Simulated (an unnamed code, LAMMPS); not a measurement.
# How settings change the result for Cd23Hg13Se20S16 with crystalline order left by the classical run (72 atoms)

Aim: see how far forces, energy, pressure and gap of Cd23Hg13Se20S16 with crystalline order left by the classical run (72 atoms) move when the settings change, and what each change costs. A setting counts as converged where the r.m.s. difference of forces stays under 1 % of the r.m.s. force.

Program: the unnamed code. Level of theory: Kohn-Sham DFT, PBE, PAW (set soft_2, large core), plane waves. Results are calculated unless marked as measured.

**1. Set-up**

The cell holds 72 atoms: 23 Cd, 13 Hg, 20 Se and 16 S. Its edges and angles: a = 12.494 Å, b = 12.494 Å, c = 12.494 Å, α = 90.0°, β = 90.0°, γ = 90.0°. 72 atoms (23 Cd, 13 Hg, 20 Se, 16 S) placed at random at 6.2 g/cm³, melted at 2500 K for 10 ps at fixed volume with the Stillinger-Weber II-VI potential (Zhou et al., Phys. Rev. B 88, 085309 (2013)). Quenched from 2500 K to 500 K at 5 K/ps and fixed volume, held 5 ps, then minimised at fixed cell.

Limits known from the start: The quench rate of 5 K/ps far exceeds what a furnace or splat quench reaches, so expect more defects and frozen-in strain than in a real sample. The starting topology of bonds comes from the classical model, and needn't be the one that DFT or experiment would give. Only the Γ point is sampled, in a cell whose shortest periodic width is 12 Å. The levels lack spin–orbit coupling, which is large for the heavy elements here.

**2. The classical run that made the cell**

A classical potential makes the cell.

This step: classical MD, Stillinger-Weber II-VI potential (Zhou et al., Phys. Rev. B 88, 085309 (2013)) (LAMMPS 22 Jul 2025 - Update 4).

Input file in.lmp:

```
# melt-quench of Cd23Hg13Se20S16
units metal
atom_style atomic
boundary p p p
region box block 0 12.4941 0 12.4941 0 12.4941
create_box 4 box
mass 1 112.4140   # Cd
mass 2 200.5920   # Hg
mass 3 78.9710   # Se
mass 4 32.0600   # S
create_atoms 1 random 23 825190 NULL overlap 2.16 maxtry 2000
create_atoms 2 random 13 825197 NULL overlap 2.16 maxtry 2000
create_atoms 3 random 20 825204 NULL overlap 2.16 maxtry 2000
create_atoms 4 random 16 825211 NULL overlap 2.16 maxtry 2000
pair_style sw
pair_coeff * * CdTeZnSeHgS0.sw Cd Hg Se S
neigh_modify delay 0 every 1 check yes
thermo_style custom step time temp pe press density
thermo_modify norm yes
timestep 0.001
thermo 100
min_style cg
minimize 1e-4 1e-4 200 2000
reset_timestep 0
velocity all create 2500 825191 mom yes dist gaussian
fix lim all nve/limit 0.05
fix lan all langevin 2500 2500 0.1 825192 zero yes
thermo 500
run 1000 post no
unfix lim
unfix lan
thermo 1666
fix md all nvt temp 2500 2500 0.1
run 10000 post no
unfix md
thermo 40000
fix md all nvt temp 2500 500 0.1
run 400000 post no
unfix md
thermo 2500
fix md all nvt temp 500 500 0.1
run 5000 post no
unfix md
thermo 100
min_style cg
minimize 0 1e-3 2000 20000
write_dump all custom glass.dump id type xs ys zs modify sort id
```

Command:

```
lmp -in in.lmp -log none -nocite
```

Numbers of over 12 decimals in the logs are rounded to 6 here.

The program printed:

```text
LAMMPS (22 Jul 2025 - Update 4)
Created orthogonal box = (0 0 0) to (12.4941 12.4941 12.4941)
Created 23 atoms
Created 13 atoms
Created 20 atoms
Created 16 atoms
   Step          Time           Temp          PotEng         Press         Density
         0   0              0              0.2450278      360163.29      6.202965
       100   0.1            0             -1.8447442      4809.0148      6.202965
       131   0.131          0             -1.8731553      8580.2838      6.202965
Minimization stats:
  Stopping criterion = energy tolerance
  Energy initial, next-to-last, final =
     0.245027800707769  -1.87299558996258  -1.87315530660502
  Force two-norm initial, final = 91.141313 0.40682294
  Iterations, force evaluations = 131 202
   Step          Time           Temp          PotEng         Press         Density
         0   0              2500          -1.8731553      21145.419      6.202965
       500   0.5            2279.5365     -1.501983       31384.337      6.202965
      1000   1              2643.5996     -1.5336445      52183.049      6.202965
   Step          Time           Temp          PotEng         Press         Density
      1000   1              2643.5996     -1.5336445      52183.048      6.202965
      1666   1.666          2510.3199     -1.4560533      41720.17       6.202965
      3332   3.332          2575.9901     -1.4875464      28404.701      6.202965
      4998   4.998          2799.3327     -1.5065601      41238.779      6.202965
      6664   6.664          2394.0532     -1.4435015      58054.467      6.202965
      8330   8.33           2297.044      -1.5050094      52897.21       6.202965
[... 2 lines left out ...]
   Step          Time           Temp          PotEng         Press         Density
[... 12 lines left out ...]
   Step          Time           Temp          PotEng         Press         Density
[... 2 lines left out ...]
    415000   415            527.61439     -2.2790535     -7067.0025      6.202965
    416000   416            564.28807     -2.2684245     -6230.1781      6.202965
   Step          Time           Temp          PotEng         Press         Density
    416000   416            564.28807     -2.2684245     -6230.1781      6.202965
    416024   416.024        564.28807     -2.3342111     -8996.0494      6.202965
Minimization stats:
  Stopping criterion = force tolerance
  Energy initial, next-to-last, final =
     -2.26842445324192  -2.33421110640355  -2.33421110776981
  Force two-norm initial, final = 9.8237957 0.00070178724
  Iterations, force evaluations = 24 47
```

**3. Plane-wave single point**

The first run fixes the reference, at a cutoff of 420 eV.

Input file input.yaml:

```yaml
crystal:
  lattice:
    - [12.4941, 0.0, 0.0]
    - [0.0, 12.4941, 0.0]
    - [0.0, 0.0, 12.4941]
  atoms:
    - { symbol: Cd, position: [0.6785, 0.65177, 0.86424] }
    - { symbol: Cd, position: [0.67786, 0.65251, 0.5386] }
    - { symbol: Cd, position: [0.6795, 0.31024, 0.20418] }
    - { symbol: Cd, position: [0.43214, 0.4777, 0.37039] }
    - { symbol: Cd, position: [0.43005, 0.15077, 0.3638] }
    - { symbol: Cd, position: [0.18072, 0.31073, 0.87137] }
    - { symbol: Cd, position: [0.92524, 0.81135, 0.36922] }
    - { symbol: Cd, position: [0.43054, 0.81596, 0.36721] }
    - { symbol: Cd, position: [0.43354, 0.48189, 0.69768] }
    - { symbol: Cd, position: [0.6805, 0.98143, 0.53783] }
    - { symbol: Cd, position: [0.42634, 0.81605, 0.03175] }
    - { symbol: Cd, position: [0.93211, 0.14791, 0.03706] }
    - { symbol: Cd, position: [0.67409, 0.31063, 0.53422] }
    - { symbol: Cd, position: [0.68274, 0.65243, 0.20034] }
    - { symbol: Cd, position: [0.43315, 0.8162, 0.7049] }
    - { symbol: Cd, position: [0.67914, 0.97898, 0.86496] }
    - { symbol: Cd, position: [0.17626, 0.64883, 0.20554] }
    - { symbol: Cd, position: [0.1814, 0.98127, 0.87156] }
    - { symbol: Cd, position: [0.43013, 0.48168, 0.03523] }
    - { symbol: Cd, position: [0.18435, 0.6528, 0.86693] }
    - { symbol: Cd, position: [0.17965, 0.98126, 0.53392] }
    - { symbol: Cd, position: [0.18532, 0.31856, 0.53391] }
    - { symbol: Cd, position: [0.92225, 0.14912, 0.36965] }
    - { symbol: Hg, position: [0.92209, 0.8153, 0.70138] }
    - { symbol: Hg, position: [0.68741, 0.98154, 0.20048] }
    - { symbol: Hg, position: [0.18217, 0.64383, 0.52965] }
    - { symbol: Hg, position: [0.4323, 0.14665, 0.70699] }
    - { symbol: Hg, position: [0.93044, 0.48172, 0.70048] }
    - { symbol: Hg, position: [0.4225, 0.14703, 0.03405] }
    - { symbol: Hg, position: [0.17931, 0.30989, 0.19771] }
    - { symbol: Hg, position: [0.67494, 0.31405, 0.86278] }
    - { symbol: Hg, position: [0.17678, 0.98672, 0.19813] }
    - { symbol: Hg, position: [0.93114, 0.48555, 0.36889] }
    - { symbol: Hg, position: [0.934, 0.47696, 0.0336] }
    - { symbol: Hg, position: [0.92645, 0.14864, 0.69558] }
    - { symbol: Hg, position: [0.92586, 0.81951, 0.03273] }
    - { symbol: Se, position: [0.8026, 0.48185, 0.86733] }
    - { symbol: Se, position: [0.79952, 0.48106, 0.53493] }
    - { symbol: Se, position: [0.55479, 0.65036, 0.03341] }
    - { symbol: Se, position: [0.05833, 0.31419, 0.70092] }
    - { symbol: Se, position: [0.55681, 0.98302, 0.36717] }
    - { symbol: Se, position: [0.30711, 0.81414, 0.53582] }
    - { symbol: Se, position: [0.30745, 0.14851, 0.53508] }
    - { symbol: Se, position: [0.5535, 0.3124, 0.03503] }
    - { symbol: Se, position: [0.05552, 0.65058, 0.03389] }
    - { symbol: Se, position: [0.80383, 0.48066, 0.2007] }
    - { symbol: Se, position: [0.30258, 0.81693, 0.20107] }
    - { symbol: Se, position: [0.05447, 0.31462, 0.36814] }
    - { symbol: Se, position: [0.0565, 0.65076, 0.69951] }
    - { symbol: Se, position: [0.04976, 0.98146, 0.36777] }
    - { symbol: Se, position: [0.05503, 0.9808, 0.70245] }
    - { symbol: Se, position: [0.30422, 0.48042, 0.20317] }
    - { symbol: Se, position: [0.55585, 0.64845, 0.36822] }
    - { symbol: Se, position: [0.55485, 0.98194, 0.03432] }
    - { symbol: Se, position: [0.80482, 0.14756, 0.86749] }
    - { symbol: Se, position: [0.3062, 0.48098, 0.86642] }
    - { symbol: S, position: [0.05325, 0.64944, 0.36933] }
    - { symbol: S, position: [0.30609, 0.81736, 0.86735] }
    - { symbol: S, position: [0.55215, 0.31368, 0.69915] }
    - { symbol: S, position: [0.55412, 0.64989, 0.7016] }
    - { symbol: S, position: [0.79948, 0.14794, 0.53437] }
    - { symbol: S, position: [0.8066, 0.14819, 0.20139] }
    - { symbol: S, position: [0.05589, 0.31167, 0.03442] }
    - { symbol: S, position: [0.30432, 0.14792, 0.20055] }
    - { symbol: S, position: [0.05365, 0.98206, 0.03407] }
    - { symbol: S, position: [0.80706, 0.81524, 0.20092] }
    - { symbol: S, position: [0.55606, 0.98142, 0.70199] }
    - { symbol: S, position: [0.55455, 0.31288, 0.36768] }
    - { symbol: S, position: [0.30254, 0.14637, 0.86847] }
    - { symbol: S, position: [0.30938, 0.48168, 0.5339] }
    - { symbol: S, position: [0.80169, 0.8156, 0.53529] }
    - { symbol: S, position: [0.80133, 0.81549, 0.86737] }
kpoints:
  mp_grid: { grid: [1, 1, 1] }
hamiltonian:
  xc: pbe
  pseudopotentials: { kind: paw, core: large }
scf:
  occupations: { method: gaussian, width: 0.025 }
output:
  forces: true
  stress: true
  populations: true
  dos:
    method: { smearing: { sigma: 0.08 } }
    de: 0.1
    projected: { site_lists: { Cd: [Cd], Hg: [Hg], S: [S], Se: [Se] } }
  eigenvalues: true
  write_density: true
  write_potential: true
  volumetric_format: npy
  elf: true
```

Command:

```
dft run input.yaml --threads 4 --pin off --max-ram 8192MiB --backend cpu --events-out ev --progress --plain --runs-dir out
```

The program printed:

```text
Engine: dft, x86_64-unknown-linux-gnu
Pseudopotentials: kind: paw
Pseudopotential: Cd, paw, valence charge 20, recommended cutoff 420 eV (normal), Cd.paw
Pseudopotential: Hg, paw, valence charge 12, recommended cutoff 420 eV (normal), Hg.paw#standard-large-core
Pseudopotential: Se, paw, valence charge 6, recommended cutoff 420 eV (normal), Se.paw#standard-large-core
Pseudopotential: S, paw, valence charge 6, recommended cutoff 420 eV (normal), S.paw
[... 5 lines on functional and potentials left out ...]
Crystal: 72 atoms, lattice volume = 1950.361 Å³
Basis set: ecut = 420 eV, 38089 PW (Γ), exchange–correlation on 180×180×180 points (8 copies of the dense FFT grid, shifted against one another)
Bands: 500, of which v1, the nominal top of the filled ones, is band 416 counted from 1 (415 counted from 0)
Symmetry: 1 space group operations
Space group: P1 (ITA 1), of the structure as read, at distance tolerance 1.2e-4 Å
k-points: 1
[... 9 lines on functional and potentials left out ...]
Initial density: superposition of atomic densities (chi_scale 0.1, normalization cell, long waves kept (reshape's long-wave potential 0.48 eV rms))
Initial wavefunctions: pseudopotential atomic-orbital guess
Functional: x = pbe(κ = 0.804, μ = 0.219515), c = pbe(β = 0.066725)
SCF iter   1: F=—  HF=-399008.033416 eV  |F-HF|=—  |Δ(HF+E_count)|=         —  Δρ=3.40e-2  dr2=6.04e1  ethr=3.10e-3  ⟨swp⟩=8.0  Hψ=2103  notcnv=0  defer=40
preconditioner: auto → LDOS  [insulator: Δε(μ)=0.030 eV  Ē_g=10.655 eV  σ=0.025 eV  W_gap=0.61  n_scr=460 (ndim 8)  ℏωp=21.4 eV  f_vac=0.054  D(μ)=62.83/eV (n_scr^D=460)  ε∞_Penn≈5.0  β→1.0]
SCF iter   2: F=—  HF=-399003.871806 eV  |F-HF|=—  |Δ(HF+E_count)|=    4.16e0  Δρ=3.36e-2  dr2=3.58e1  ethr=3.10e-3  ⟨swp⟩=4.0  Hψ=1010  notcnv=0  defer=74
SCF iter   3: F=—  HF=-398995.493537 eV  |F-HF|=—  |Δ(HF+E_count)|=    8.38e0  Δρ=1.07e-2  dr2=5.77e0  ethr=3.10e-3  ⟨swp⟩=3.0  Hψ=882  notcnv=0  defer=74
SCF iter   4: F=—  HF=-398994.795622 eV  |F-HF|=—  |Δ(HF+E_count)|=   6.98e-1  Δρ=6.63e-3  dr2=2.19e0  ethr=6.94e-4  ⟨swp⟩=2.0  Hψ=758  notcnv=0  defer=74
SCF iter   5: F=—  HF=-398994.418993 eV  |F-HF|=—  |Δ(HF+E_count)|=   3.77e-1  Δρ=3.77e-3  dr2=6.93e-1  ethr=2.63e-4  ⟨swp⟩=4.0  Hψ=628  notcnv=0  defer=74
SCF iter   6: F=—  HF=-398994.270012 eV  |F-HF|=—  |Δ(HF+E_count)|=   1.49e-1  Δρ=1.87e-3  dr2=2.13e-1  ethr=8.33e-5  ⟨swp⟩=3.0  Hψ=868  notcnv=0  defer=74
SCF iter   7: F=—  HF=-398994.230424 eV  |F-HF|=—  |Δ(HF+E_count)|=   3.96e-2  Δρ=8.74e-4  dr2=5.83e-2  ethr=2.56e-5  ⟨swp⟩=2.0  Hψ=607  notcnv=0  defer=74
SCF iter   8: F=—  HF=-398994.220740 eV  |F-HF|=—  |Δ(HF+E_count)|=   9.68e-3  Δρ=4.48e-4  dr2=1.39e-2  ethr=7.00e-6  ⟨swp⟩=2.0  Hψ=752  notcnv=0  defer=74
SCF iter   9: F=—  HF=-398994.218203 eV  |F-HF|=—  |Δ(HF+E_count)|=   2.54e-3  Δρ=2.24e-4  dr2=3.10e-3  ethr=1.67e-6  ⟨swp⟩=2.0  Hψ=749  notcnv=0  defer=74
SCF iter  10: F=—  HF=-398994.217454 eV  |F-HF|=—  |Δ(HF+E_count)|=   7.49e-4  Δρ=8.65e-5  dr2=5.03e-4  ethr=3.73e-7  ⟨swp⟩=3.0  Hψ=899  notcnv=0  defer=74
SCF iter  11: F=—  HF=-398994.217152 eV  |F-HF|=—  |Δ(HF+E_count)|=   3.02e-4  Δρ=2.96e-5  dr2=4.06e-5  ethr=6.05e-8  ⟨swp⟩=3.0  Hψ=751  notcnv=0  defer=74
SCF iter  12: F=—  HF=-398994.222595 eV  |F-HF|=—  |Δ(HF+E_count)|=   5.44e-3  Δρ=1.15e-5  dr2=4.96e-6  ethr=4.88e-9  ⟨swp⟩=2.0  Hψ=718  notcnv=0  defer=74
SCF iter  13: F=—  HF=-398994.222594 eV  |F-HF|=—  |Δ(HF+E_count)|=   9.77e-7  Δρ=3.31e-6  dr2=5.32e-7  ethr=5.97e-10  ⟨swp⟩=3.0  Hψ=838  notcnv=0  defer=74
SCF iter  14: F=-398994.222594 eV  HF=-398994.222594 eV  |F-HF|=2.74e-8  |Δ(HF+E_count)|=   7.93e-8  Δρ=1.07e-6  dr2=4.22e-8  ethr=1.20e-11  ⟨swp⟩=21.0  Hψ=4859  notcnv=0
SCF 1 converged in 14 iterations: F = -398994.222594 eV  dr2 = 4.22e-8
  greatest PAW one-centre occupation: 1.000 electrons in one spin orbital (limit 2), on the Cd atom at site 7 (counted from 0), in its partial waves of l = 0
SCF converged after 14 iterations
Free energy (F): -398994.222594 eV
Harris-Foulkes:  -398994.222594 eV  (|F-HF|=2.74e-8)
Internal energy: -398994.220309 eV  (E = F + TS)
E sigma→0 (E₀):  -398994.221452 eV
Entropy (-TS):   -0.002285 eV (-0.032 meV/atom)
Fermi energy:    6.637301 eV
--- Per-component energies (eV) ---
  E_band       = -11884.369030
  E_kinetic    = 19939.112912
  E_local      = -112620.235720  (includes V_loc(G=0)·N_el)
  E_nonlocal   = 5273.413315
  E_hartree    = 50177.977327
  E_xc         = -13249.265376
  E_vxc        = -9998.883298  (∫ρ·V_xc dr)
  E_paw        = -275594.180175  (= ΣΔE_a)
  E_vpaw       = -14833.719657  (= ΣTr[D̂ρ^β])
  E_aug_tail   = -0.003734  (compensation charges beyond the density's cutoff)
  E_ewald      = -72921.038858
  E_smearing   = -0.002285  (= −TS)
  E_closure    = -0.000000  (closes the sum)
  Σ components = -398994.222594   (vs F -398994.222594, Δ=0.00e0)
--- Forces (eV/Å), atoms counted from 1 ---
  atom   1  Cd     0.01267395     0.10756590    -0.13294229
  atom   2  Cd     0.02653157     0.14683277     0.16435375
  atom   3  Cd     0.01006787    -0.14286221     0.13745370
  atom   4  Cd     0.01882194    -0.13722550     0.09977915
  atom   5  Cd    -0.01795908     0.12051839    -0.12778646
  atom   6  Cd    -0.00256181    -0.06830506     0.14530112
  atom   7  Cd    -0.06251957    -0.12889006     0.04409058
  atom   8  Cd    -0.00418968     0.02151592    -0.03538106
  atom   9  Cd     0.08481003     0.04111222    -0.08942545
  atom  10  Cd     0.07503288    -0.00339893     0.13686033
  atom  11  Cd    -0.09700254    -0.00188580    -0.10912745
  atom  12  Cd     0.05331186    -0.00045984     0.12215490
  atom  13  Cd    -0.03541753    -0.12604732    -0.00597800
  atom  14  Cd     0.08141559     0.13961317    -0.02718965
[...]
atom  71  S     -0.06326592     0.02263484    -0.15227167
  atom  72  S     -0.05457082    -0.01765107     0.03562951
  max |Σ_I F_I| component: 1.43e-5 eV/Å
--- Stress (GPa, compression-positive) ---
        1.460446      -0.038745       0.043490
       -0.038745       3.156222       0.001063
        0.043490       0.001063       3.179085
  P = ⅓ Tr σ = 2.5986 GPa (25.986 kbar)
--- Band table (eV) ---
  k-point 0: bands = ["-95.2406", "-95.2392", "-95.2371", "-95.2342", [... 484 levels ...], "12.5546", "12.5636", "12.5920", "12.5979", "12.6107", "12.6257", "12.6346", "12.6573", "12.6751", "12.6877", "13.0871", "13.1255"]
--- Löwdin populations: 72 sites ---
  site symbol       q [e]
     0     Cd     18.7323
     1     Cd     18.7333
     2     Cd     18.7356
[...]
71      S      7.0138
  spilling = 0.008374 (of n_electrons = 832.000000)
```

It took 28 s on 4 threads of INTEL XEON PLATINUM 8581C at 2.10GHz (Emerald Rapids), shared host; peak memory 3 GiB.

The column dr2 measures how far the density is from self-consistency, as an energy; F and HF (Harris–Foulkes) agree once it is small.

The program notes that potentials were chosen by core size.

Numbers from this run:

```
free energy                                      : -398994.2226 eV
free energy per atom                             : -5541.5864 eV/atom
SCF cycles                                       : 14
pressure                                         : 2.599 GPa
r.m.s. force component                           : 0.07585 eV/Å
longest force                                    : 0.222 eV/Å
Fermi energy                                     : 6.637 eV
gap (highest filled to lowest empty level) : 0.0828 eV
spilling of the projection                       : 0.008374
```

The r.m.s. force component of 0.076 eV/Å and the pressure of 2.6 GPa set the scale for the differences below.

(Continued in part 2 of 3.)

[Logs are printed without paths, hosts, clocks, repeated set-up lines and the standing remarks that a program may print on its own settings, such as how far it seeks lower states.]

[Hosts, paths, dates, database ids (printed as entryN), source tags and the programs' standing remarks are cut or masked in the printed files.]
